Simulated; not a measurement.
# BaCeO3 (Pm-3m): following an unstable mode, part 2 of 3

Wanted: the energy along a soft mode of BaCeO3 (Pm-3m) and the structure at the end.

DFT PBEsol+U, scalar-relativistic, plane waves, PAW.

So far, highest frequency on the path or at a solved wavevector (cm⁻¹): step 2 (response at finite wavevector) 749. Also lowest frequency on the path (cm⁻¹): step 2 -173.

The database entry behind the starting cell is an old determination (1934), so it need not match the best structure at ambient conditions.

## (3) The mode frozen in, largest atomic shift 0 Å

The mode followed lies at q = (-0.5, -0.5, -0.5) with frequency 173.1i cm⁻¹ and is 3-fold degenerate, the softest among the wavevectors solved. At small amplitude the distorted cell has space group no. 167 by a symmetry search on the positions. The undistorted cell that holds it gives the zero of energy on the same k mesh.

System of this step: BaCeO3. The structure is cubic, space group Pm-3m (No. 221). The conventional cell has a = 4.428 Å, b = 4.428 Å, c = 4.428 Å, α = 90.00°, β = 90.00°, γ = 90.00°. Nearest to Ba lie 12 O at 3.13 Å. Nearest to Ce lie 6 O at 2.21 Å. Nearest to O lie 2 Ce at 2.21 Å and 4 Ba at 3.13 Å. Farther neighbours and most contacts between anions are not listed.

Input file input.yaml:

```yaml
crystal:
  lattice:
    - [4.4276656135, 4.4276656135, 0.0]
    - [4.4276656135, 0.0, 4.4276656135]
    - [4.4276656135, 0.0, -4.4276656135]
  atoms:
    - { symbol: Ba, position: [0.0, 0.0, 0.0] }
    - { symbol: Ba, position: [0.0, 0.5, 0.5] }
    - { symbol: Ce, position: [0.5, 0.25, 0.75] }
    - { symbol: Ce, position: [0.5, 0.75, 0.25] }
    - { symbol: O, position: [0.5, 0.0, 0.0] }
    - { symbol: O, position: [0.5, 0.5, 0.5] }
    - { symbol: O, position: [0.5, 0.0, 0.5] }
    - { symbol: O, position: [0.5, 0.5, 0.0] }
    - { symbol: O, position: [0.0, 0.5, 0.0] }
    - { symbol: O, position: [0.0, 0.0, 0.5] }
kpoints:
  mp_grid: { grid: [4, 4, 4] }
hamiltonian:
  xc: pbesol
  hubbard: { sites: [{ species: Ce, l: f, u_eff: 5.0 }] }
scf:
  occupations: { method: gaussian, width: 0.02 }
output:
  forces: true
  stress: true
  eigenvalues: true
```

Launch:

```bash
dft run input.yaml --threads 8 --pin off --max-ram 14336MiB --backend cpu --events-out ev --progress --plain --runs-dir out
```

Numbers of over 12 decimals in the logs are rounded to 6 here.

The log of the run:

```text
[...]
band count auto-derived: 59, from the close of a first SCF at 50 (N_el = 80.0; filled up to band 40; 50 by the electrons, moments and atoms)
[...]
Crystal: 10 atoms, lattice volume = 173.602 Å³
Basis set: ecut = 420 eV, 3383 PW (Γ), exchange–correlation on 90×90×90 points (8 copies of the dense FFT grid, shifted against one another)
[...]
k-point 0: bands = [... 36 lower, 8.7921, 9.1499, 9.1499, 9.1499, 12.0240, 12.0240, 12.0240, 12.3757, ... 15 higher]
  k-point 1: bands = [... 36 lower, 8.6329, 8.6717, 8.6717, 8.8486, 12.1506, 12.1506, 12.1613, 12.4008, ... 15 higher]
  k-point 2: bands = [... 36 lower, 8.2011, 8.2011, 8.2828, 8.2828, 12.3700, 12.3700, 12.3700, 12.3700, ... 15 higher]
  k-point 7: bands = [... 36 lower, 8.4185, 8.4185, 9.0543, 9.0543, 12.2781, 12.2781, 12.3402, 12.3402, ... 15 higher]
Occupation matrices written to <dir>
[key lines of the parts left out:]
SCF converged after 14 iterations (11 of them on 50 bands)
Free energy (F): -28072.083978 eV
Fermi energy:    10.586981 eV
P = ⅓ Tr σ = 0.0169 GPa (0.169 kbar)
```

It took 3 s on 8 threads of AMD EPYC 7R43, shared host; peak memory 0.79 GiB; 17 s of CPU time.

This step gave:

| Quantity | Value |
| --- | --- |
| pressure | 0.01686 GPa |
| gap on the k-mesh | 2.874 eV |
| energy from the undistorted cell | 0 meV/atom |

At this level the gap is 2.87 eV on the k-mesh of the self-consistent run, which can miss the band edges.

## (4) The mode frozen in, largest atomic shift 0.45 Å

The atoms are moved along the unstable eigenvector, the largest shift by 0.45 Å, with the cell fixed.

input.yaml, the sections that differ from step 3:

```yaml
crystal:
  lattice:
    - [4.4276656135, 4.4276656135, 0.0]
    - [4.4276656135, 0.0, 4.4276656135]
    - [4.4276656135, 0.0, -4.4276656135]
  atoms:
    - { symbol: Ba, position: [0.0, 0.0, 0.0] }
    - { symbol: Ba, position: [0.0, 0.5, 0.5] }
    - { symbol: Ce, position: [0.5, 0.25, 0.75] }
    - { symbol: Ce, position: [0.5, 0.75, 0.25] }
    - { symbol: O, position: [0.5718658723, 0.0, 0.0] }
    - { symbol: O, position: [0.4281341277, 0.5, 0.5] }
    - { symbol: O, position: [0.5718658723, -0.0718658723, 0.5] }
    - { symbol: O, position: [0.4281341277, 0.5718658723, 0.0] }
    - { symbol: O, position: [0.0, 0.4281341277, 0.0] }
    - { symbol: O, position: [0.0, 0.0718658723, 0.5] }
# kpoints, hamiltonian, scf, output: as in step 3
```

The log of the run:

```text
[...]
Crystal: 10 atoms, lattice volume = 173.602 Å³
Basis set: ecut = 420 eV, 3383 PW (Γ), exchange–correlation on 90×90×90 points (8 copies of the dense FFT grid, shifted against one another)
Bands: 50, of which v1, the nominal top of the filled ones, is band 40 counted from 1 (39 counted from 0)
Symmetry: 12 space group operations
[...]
k-points: 13 of 64
[...]
k-point 0: bands = [... 36 lower, 8.2420, 8.6007, 8.6860, 8.6860, 11.4268, 11.4525, 11.4525, 11.7394, ... 15 higher]
  k-point 1: bands = [... 36 lower, 8.1064, 8.4066, 8.4066, 8.4672, 11.5263, 11.5263, 11.5400, 11.7566, ... 15 higher]
  k-point 2: bands = [... 36 lower, 8.0939, 8.0939, 8.1650, 8.1650, 11.7109, 11.7109, 11.7109, 11.7109, ... 15 higher]
  k-point 12: bands = [... 36 lower, 8.3243, 8.3243, 8.5854, 8.5854, 11.6283, 11.6283, 11.6909, 11.6909, ... 15 higher]
Occupation matrices written to <dir>
[key lines of the parts left out:]
SCF converged after 14 iterations (11 of them on 50 bands)
Free energy (F): -28072.629431 eV
Fermi energy:    10.056442 eV
P = ⅓ Tr σ = -2.9953 GPa (-29.953 kbar)
```

Elapsed: 3.9 s, on 8 threads; peak memory 0.95 GiB; 26 s of CPU time.

Numbers from this step:

```yaml
pressure: -2.995 GPa
gap_on_the_k_mesh: 2.741 eV
energy_from_the_undistorted_cell: -54.55 meV/atom
```

The energy, extrapolated to zero smearing, is -54.55 meV/atom against the undistorted cell.

The run ends at a pressure of -3.00 GPa, with forces up to 0.031 eV/Å.

## (5) Energy along the mode, all amplitudes (two of the runs are shown above)

An imaginary frequency means negative curvature, so the energy should fall and then rise again as anharmonic terms take over.

This step gave:

- depth at the lowest point sampled: 54.55 meV/atom
- largest atomic shift at that point: 0.45 Å

The energy from the parent by largest atomic shift:

| largest atomic shift (Å) | energy from the parent (meV/atom) |
| --- | --- |
| 0.000 | 0 |
| 0.040 | -0.846 |
| 0.080 | -3.34 |
| 0.140 | -9.88 |
| 0.220 | -22.5 |
| 0.320 | -40.5 |
| 0.450 | -54.5 |
| 0.600 | -29.2 |

Displacement at unit largest shift by atom:

```csv
atom,x (Å),y (Å),z (Å),size
Ba1,0.000,0.000,0.000,0.000
Ba2,0.000,0.000,0.000,0.000
Ce3,0.000,0.000,0.000,0.000
Ce4,0.000,0.000,0.000,0.000
O5,0.707,0.707,0.000,1.000
O6,-0.707,-0.707,0.000,1.000
O7,0.000,0.707,-0.707,1.000
O8,0.000,-0.707,0.707,1.000
O9,-0.707,0.000,-0.707,1.000
O10,0.707,0.000,0.707,1.000
```

The lowest of the steps tried is at 0.45 Å, 54.5 meV/atom below the parent; the bottom of the well need not coincide with a step.

## (6) Relaxing from the distorted cell

Starting from the lowest point found, all atoms and the cell are let go, so that strain and other modes of the same symmetry can join in.

input.yaml, as its differences from that of step 4:

```diff
@@ -22,3 +22,3 @@
 scf:
-  occupations: { method: gaussian, width: 0.02 }
+  occupations: { method: fixed }
 output:
@@ -27 +27,6 @@
   eigenvalues: true
+relax:
+  adjacent_minimum: "off"
+  f_tol: 0.002
+  max_steps: 120
+  cell: { stress_tol: 0.03 }
```

The log of the run:

```text
[...]
Crystal: 10 atoms, lattice volume = 173.602 Å³
Basis set: ecut = 420 eV, 3383 PW (Γ), exchange–correlation on 90×90×90 points (8 copies of the dense FFT grid, shifted against one another)
Bands: 50, of which v1, the nominal top of the filled ones, is band 40 counted from 1 (39 counted from 0)
Symmetry: 12 space group operations
[...]
k-points: 13 of 64
[...]
SCF iter   1: F=—  HF=-28081.089263 eV  |F-HF|=—  |Δ(HF+E_count)|=         —  Δρ=1.45e-1  dr2=2.01e1  ethr=3.10e-3  ⟨swp⟩=9.3  Hψ=3542  notcnv=0  defer=92
[...]
SCF iter  10: F=-28072.629431 eV  HF=-28072.629431 eV  |F-HF|=4.75e-9  |Δ(HF+E_count)|=   3.01e-7  Δρ=2.35e-6  dr2=1.09e-8  ethr=1.25e-10  ⟨swp⟩=18.6  Hψ=5940  notcnv=0
SCF 1 converged in 10 iterations: F = -28072.629431 eV  dr2 = 1.09e-8
[...]
relax step   1: F+E_penalty+E_count = -28072.62943094 eV  Δ(F+E_penalty+E_count) = +0.000e0 eV  max|allowed force component| = 2.191e-2 eV/Å  Δτ_max = 0.0000 Å  P = -2.995 GPa  Ω = 173.602 Å³  (10 SCF iters, dr2 threshold 1.00e-7 eV, accepted)
Crystal: 10 atoms, lattice volume = 162.959 Å³
Basis set: ecut = 420 eV, 3203 PW (Γ), exchange–correlation on 90×90×90 points (8 copies of the dense FFT grid, shifted against one another)
[...]
SCF iter   7: F=-28072.622044 eV  HF=-28072.622044 eV  |F-HF|=1.65e-7  |Δ(HF+E_count)|=   3.27e-7  Δρ=1.48e-5  dr2=3.06e-7  ethr=1.25e-9  ⟨swp⟩=18.6  Hψ=6082  notcnv=0
SCF 2 converged in 7 iterations: F = -28072.622044 eV  dr2 = 3.06e-7
[...]
relax step   2: F+E_penalty+E_count = -28072.62204413 eV  Δ(F+E_penalty+E_count) = +7.387e-3 eV  max|allowed force component| = 8.425e-4 eV/Å  Δτ_max = 0.0482 Å  P = +4.540 GPa  Ω = 162.959 Å³  energy of the carried Pulay correction = +3.088e-2 eV  (7 SCF iters, dr2 threshold 1.00e-6 eV, rejected (line search))
Crystal: 10 atoms, lattice volume = 169.127 Å³
Basis set: ecut = 420 eV, 3311 PW (Γ), exchange–correlation on 90×90×90 points (8 copies of the dense FFT grid, shifted against one another)
[...]
SCF iter  10: F=-28072.694374 eV  HF=-28072.694374 eV  |F-HF|=1.82e-11  |Δ(HF+E_count)|=  7.28e-12  Δρ=1.27e-7  dr2=2.69e-11  ethr=1.00e-12  ⟨swp⟩=17.2  Hψ=4870  notcnv=0
SCF 3 converged in 10 iterations: F = -28072.694374 eV  dr2 = 2.69e-11
relax step   3: F+E_penalty+E_count = -28072.69437396 eV  Δ(F+E_penalty+E_count) = -6.494e-2 eV  max|allowed force component| = 7.076e-3 eV/Å  Δτ_max = 0.0228 Å  P = -0.109 GPa  Ω = 169.127 Å³  energy of the carried Pulay correction = +1.275e-2 eV  (10 SCF iters, accepted)
[...]
relax step   4: F+E_penalty+E_count = -28072.69513914 eV  Δ(F+E_penalty+E_count) = -7.652e-4 eV  max|allowed force component| = 2.802e-3 eV/Å  Δτ_max = 0.0023 Å  P = +0.035 GPa  Ω = 168.913 Å³  energy of the carried Pulay correction = +1.337e-2 eV  (6 SCF iters, dr2 threshold 2.95e-8 eV, accepted)
[...]
relax step   5: F+E_penalty+E_count = -28072.69513146 eV  Δ(F+E_penalty+E_count) = +7.676e-6 eV  max|allowed force component| = 1.240e-3 eV/Å  Δτ_max = 0.0007 Å  P = +0.017 GPa  Ω = 168.921 Å³  energy of the carried Pulay correction = +1.334e-2 eV  (6 SCF iters, dr2 threshold 4.49e-9 eV, accepted)
[...]
relax step   6: F+E_penalty+E_count = -28072.68364932 eV  Δ(F+E_penalty+E_count) = +1.148e-2 eV  max|allowed force component| = 1.392e-3 eV/Å  Δτ_max = 0.0000 Å  P = -0.097 GPa  Ω = 168.921 Å³  stress off target by 1.36e-1 GPa  SCF on the basis re-selected at this cell (its energy is not comparable with the rows above)  (6 SCF iters)
[...]
relax step   7: F+E_penalty+E_count = -28072.68415953 eV  Δ(F+E_penalty+E_count) = -5.102e-4 eV  max|allowed force component| = 7.256e-5 eV/Å  Δτ_max = 0.0011 Å  P = -0.002 GPa  Ω = 168.771 Å³  energy of the carried Pulay correction = +4.414e-4 eV  (5 SCF iters, dr2 threshold 4.62e-8 eV, accepted)
[...]
SCF iter   6: F=-28072.683534 eV  HF=-28072.683534 eV  |F-HF|=1.46e-11  |Δ(HF+E_count)|=  7.64e-11  Δρ=3.56e-8  dr2=2.09e-12  ethr=1.00e-12  ⟨swp⟩=10.9  Hψ=3243  notcnv=0
SCF 8 converged in 6 iterations: F = -28072.683534 eV  dr2 = 2.09e-12
relax step   8: F+E_penalty+E_count = -28072.68353382 eV  Δ(F+E_penalty+E_count) = +6.257e-4 eV  max|allowed force component| = 7.102e-5 eV/Å  Δτ_max = 0.0000 Å  P = -0.005 GPa  Ω = 168.771 Å³  stress off target by 8.25e-3 GPa  SCF on the basis re-selected at this cell (its energy is not comparable with the rows above)  (6 SCF iters)
[...]
SCF converged after 6 iterations
Free energy (F): -28072.683534 eV
[...]
Internal energy: -28072.683534 eV  (E = F + TS)
E sigma→0 (E₀):  -28072.683534 eV
Fermi energy:    9.108532 eV
[...]
--- Forces (eV/Å), atoms counted from 1 ---
  atom   1  Ba     0.00000000     0.00000000     0.00000000
  atom   2  Ba     0.00000000    -0.00000000     0.00000000
  atom   3  Ce     0.00000000     0.00000000     0.00000000
  atom   4  Ce     0.00000000    -0.00000000    -0.00000000
  atom   5  O      0.00007102     0.00007102    -0.00000000
  atom   6  O     -0.00007102    -0.00007102     0.00000000
  atom   7  O      0.00000000     0.00007102    -0.00007102
  atom   8  O     -0.00000000    -0.00007102     0.00007102
  atom   9  O     -0.00007102     0.00000000    -0.00007102
  atom  10  O      0.00007102    -0.00000000     0.00007102
  max |Σ_I F_I| component: 3.47e-18 eV/Å
--- Stress (GPa, compression-positive) ---
       -0.004511       0.001869       0.001869
        0.001869      -0.004511      -0.001869
        0.001869      -0.001869      -0.004511
  P = ⅓ Tr σ = -0.0045 GPa (-0.045 kbar)
--- Band table (eV; the first three rows and the last of 13) ---
  k-point 0: bands = [... 36 lower, 8.5378, 8.9711, 9.1085, 9.1085, 11.8774, 11.9186, 11.9186, 12.2034, ... 6 higher]
  k-point 1: bands = [... 36 lower, 8.4189, 8.8025, 8.8025, 8.8290, 11.9921, 11.9921, 12.0046, 12.2206, ... 6 higher]
  k-point 2: bands = [... 36 lower, 8.4278, 8.4278, 8.5040, 8.5040, 12.1777, 12.1777, 12.1777, 12.1777, ... 6 higher]
  k-point 12: bands = [... 36 lower, 8.6682, 8.6682, 8.9754, 8.9754, 12.0981, 12.0981, 12.1607, 12.1607, ... 6 higher]
Occupation matrices written to <dir>
--- Relaxed structure (6 steps of the walk, 5 accepted, 2 SCFs on fresh bases) ---
  F+E_penalty+E_count = -28072.68353382 eV   max|allowed force component| = 7.102e-5 eV/Å   (the final SCF, on the basis selected at the relaxed cell)
  cell:  # Å, volume = 168.7707 Å³
    - [4.410214, 4.410214, 0.0]
    - [4.410214, 0.0, 4.410214]
    - [4.362459, 0.047755, -4.362459]
  atoms:
    - { symbol: Ba, position: [-1.4692195849385199e-19, 0, 1.1753756679508155e-19] }
    - { symbol: Ba, position: [-2.0328790734103208e-19, 0.5, 0.500000] }
    - { symbol: Ce, position: [0.500000, 0.250000, 0.75] }
    - { symbol: Ce, position: [0.5, 0.750000, 0.250000] }
    - { symbol: O, position: [0.576163, -1.9665445869849496e-19, 2.010076090371462e-19] }
    - { symbol: O, position: [0.423837, 0.500000, 0.500000] }
    - { symbol: O, position: [0.576163, -0.076163, 0.500000] }
    - { symbol: O, position: [0.423837, 0.576163, 1.6653345369377348e-16] }
    - { symbol: O, position: [0.0, 0.423837, 0.0] }
    - { symbol: O, position: [0.0, 0.076163, 0.500000] }
```

Elapsed: 12 s, on 8 threads; peak memory 0.97 GiB; 80 s of CPU time.

The steps of the relaxation:

```csv
step,energy less that of the first step (eV),largest force component (eV/Å),pressure (GPa),volume (Å³)
1,0.0000,0.0219,-3.00,173.60
2,0.0074,0.0008,4.54,162.96
3,-0.0649,0.0071,-0.11,169.13
4,-0.0657,0.0028,0.03,168.91
5,-0.0657,0.0012,0.02,168.92
6*,-0.0542,0.0014,-0.10,168.92
7,-0.0547,0.0001,0.00,168.77
8*,-0.0541,0.0001,0.00,168.77
```

Relaxation steps marked * repeat the geometry before them on a plane-wave basis chosen anew for their cell, so energy and pressure can jump there. Relaxation step 2 was tried and not accepted.

Forces are held to the 12 operations that the run works with; a distortion that breaks them can't arise in this run.

```csv
"conventional cell, symmetrised",before,after,change
a (Å),6.262,6.237,-0.4 %
b (Å),6.262,6.237,-0.4 %
c (Å),15.338,15.029,-2.0 %
volume (Å³/atom),17.36,16.88,-2.8 %
```

The atoms that moved most (Å, as changes of fractional coordinates times the final cell):

| atom | dx | dy | dz | length |
| --- | --- | --- | --- | --- |
| O9 | -0.019 | 0.000 | -0.019 | 0.027 |
| O7 | 0.000 | 0.019 | -0.019 | 0.027 |
| O10 | 0.019 | 0.000 | 0.019 | 0.027 |
| O8 | 0.000 | -0.019 | 0.019 | 0.027 |
| O5 | 0.019 | 0.019 | 0.000 | 0.027 |
| O6 | -0.019 | -0.019 | 0.000 | 0.027 |

Numbers from this step:

```
pressure          : -0.004511 GPa
gap on the k-mesh : 2.769 eV
volume per atom   : 16.88 Å³
```

The distorted start has space group R-3c; the relaxation ends in R-3c.

## (7) The new phase in its own primitive cell

The relaxed structure is symmetrised, reduced to its primitive cell and relaxed tightly, as its phonons need.

Input file input.yaml:

```yaml
crystal:
  lattice:
    - [3.1184923777, 1.8004624137, 5.0097622593]
    - [-3.1184923777, 1.8004624137, 5.0097622593]
    - [0.0, -3.6009248274, 5.0097622593]
  atoms:
    - { symbol: Ba, position: [0.75, 0.75, 0.75] }
    - { symbol: Ba, position: [0.25, 0.25, 0.25] }
    - { symbol: Ce, position: [0.5, 0.5, 0.5] }
    - { symbol: Ce, position: [0.0, 0.0, 0.0] }
    - { symbol: O, position: [0.3261630581, 0.75, 0.1738369419] }
    - { symbol: O, position: [0.6738369419, 0.25, 0.8261630581] }
    - { symbol: O, position: [0.25, 0.8261630581, 0.6738369419] }
    - { symbol: O, position: [0.75, 0.1738369419, 0.3261630581] }
    - { symbol: O, position: [0.1738369419, 0.3261630581, 0.75] }
    - { symbol: O, position: [0.8261630581, 0.6738369419, 0.25] }
kpoints:
  mp_grid: { grid: [6, 6, 6] }
hamiltonian:
  xc: pbesol
  hubbard: { sites: [{ species: Ce, l: f, u_eff: 5.0 }] }
scf:
  occupations: { method: fixed }
output:
  forces: true
  stress: true
  eigenvalues: true
relax:
  adjacent_minimum: "off"
  f_tol: 0.001
  max_steps: 60
  cell: { stress_tol: 0.01 }
```

The log of the run:

```text
[...]
Crystal: 10 atoms, lattice volume = 168.771 Å³
Basis set: ecut = 420 eV, 3299 PW (Γ), exchange–correlation on 90×90×90 points (8 copies of the dense FFT grid, shifted against one another)
Bands: 50, of which v1, the nominal top of the filled ones, is band 40 counted from 1 (39 counted from 0)
Symmetry: 12 space group operations
[...]
k-points: 32 of 216
[...]
- { symbol: Ce, position: [0.500000, 0.500000, 0.500000] }
    - { symbol: Ce, position: [0.0, 0.0, 0.0] }
    - { symbol: O, position: [0.326163, 0.750000, 0.173837] }
    - { symbol: O, position: [0.673837, 0.250000, 0.8261630581] }
    - { symbol: O, position: [0.250000, 0.826163, 0.6738369419] }
    - { symbol: O, position: [0.75, 0.173837, 0.3261630581] }
    - { symbol: O, position: [0.173837, 0.326163, 0.75] }
    - { symbol: O, position: [0.826163, 0.673837, 0.25] }
[key lines of the parts left out:]
SCF converged after 6 iterations
Free energy (F): -28072.683723 eV
Fermi energy:    9.108513 eV
P = ⅓ Tr σ = -0.0049 GPa (-0.049 kbar)
```

The job ended after 6.8 s (8 threads; peak memory 1.1 GiB; 48 s of CPU time).

Little changed from the start: no atom moved by 0.005 Å and no cell edge by 0.1 %.

This step gave:

| Property | Result |
| --- | --- |
| pressure | -0.004884 GPa |
| direct gap on mesh | 2.769 eV |

The largest force component left is 0.047 meV/Å and the pressure is -0.005 GPa, within the tolerances set. The cell now holds 16.88 Å³/atom.

(Part 2 of 3 ends here.)

[Logs are printed without paths, hosts, clocks, repeated set-up lines and the standing remarks that a program may print on its own settings, such as how far it seeks lower states.]

[Hosts, paths, dates, database ids (printed as entryN), source tags and the programs' standing remarks are cut or masked in the printed files.]
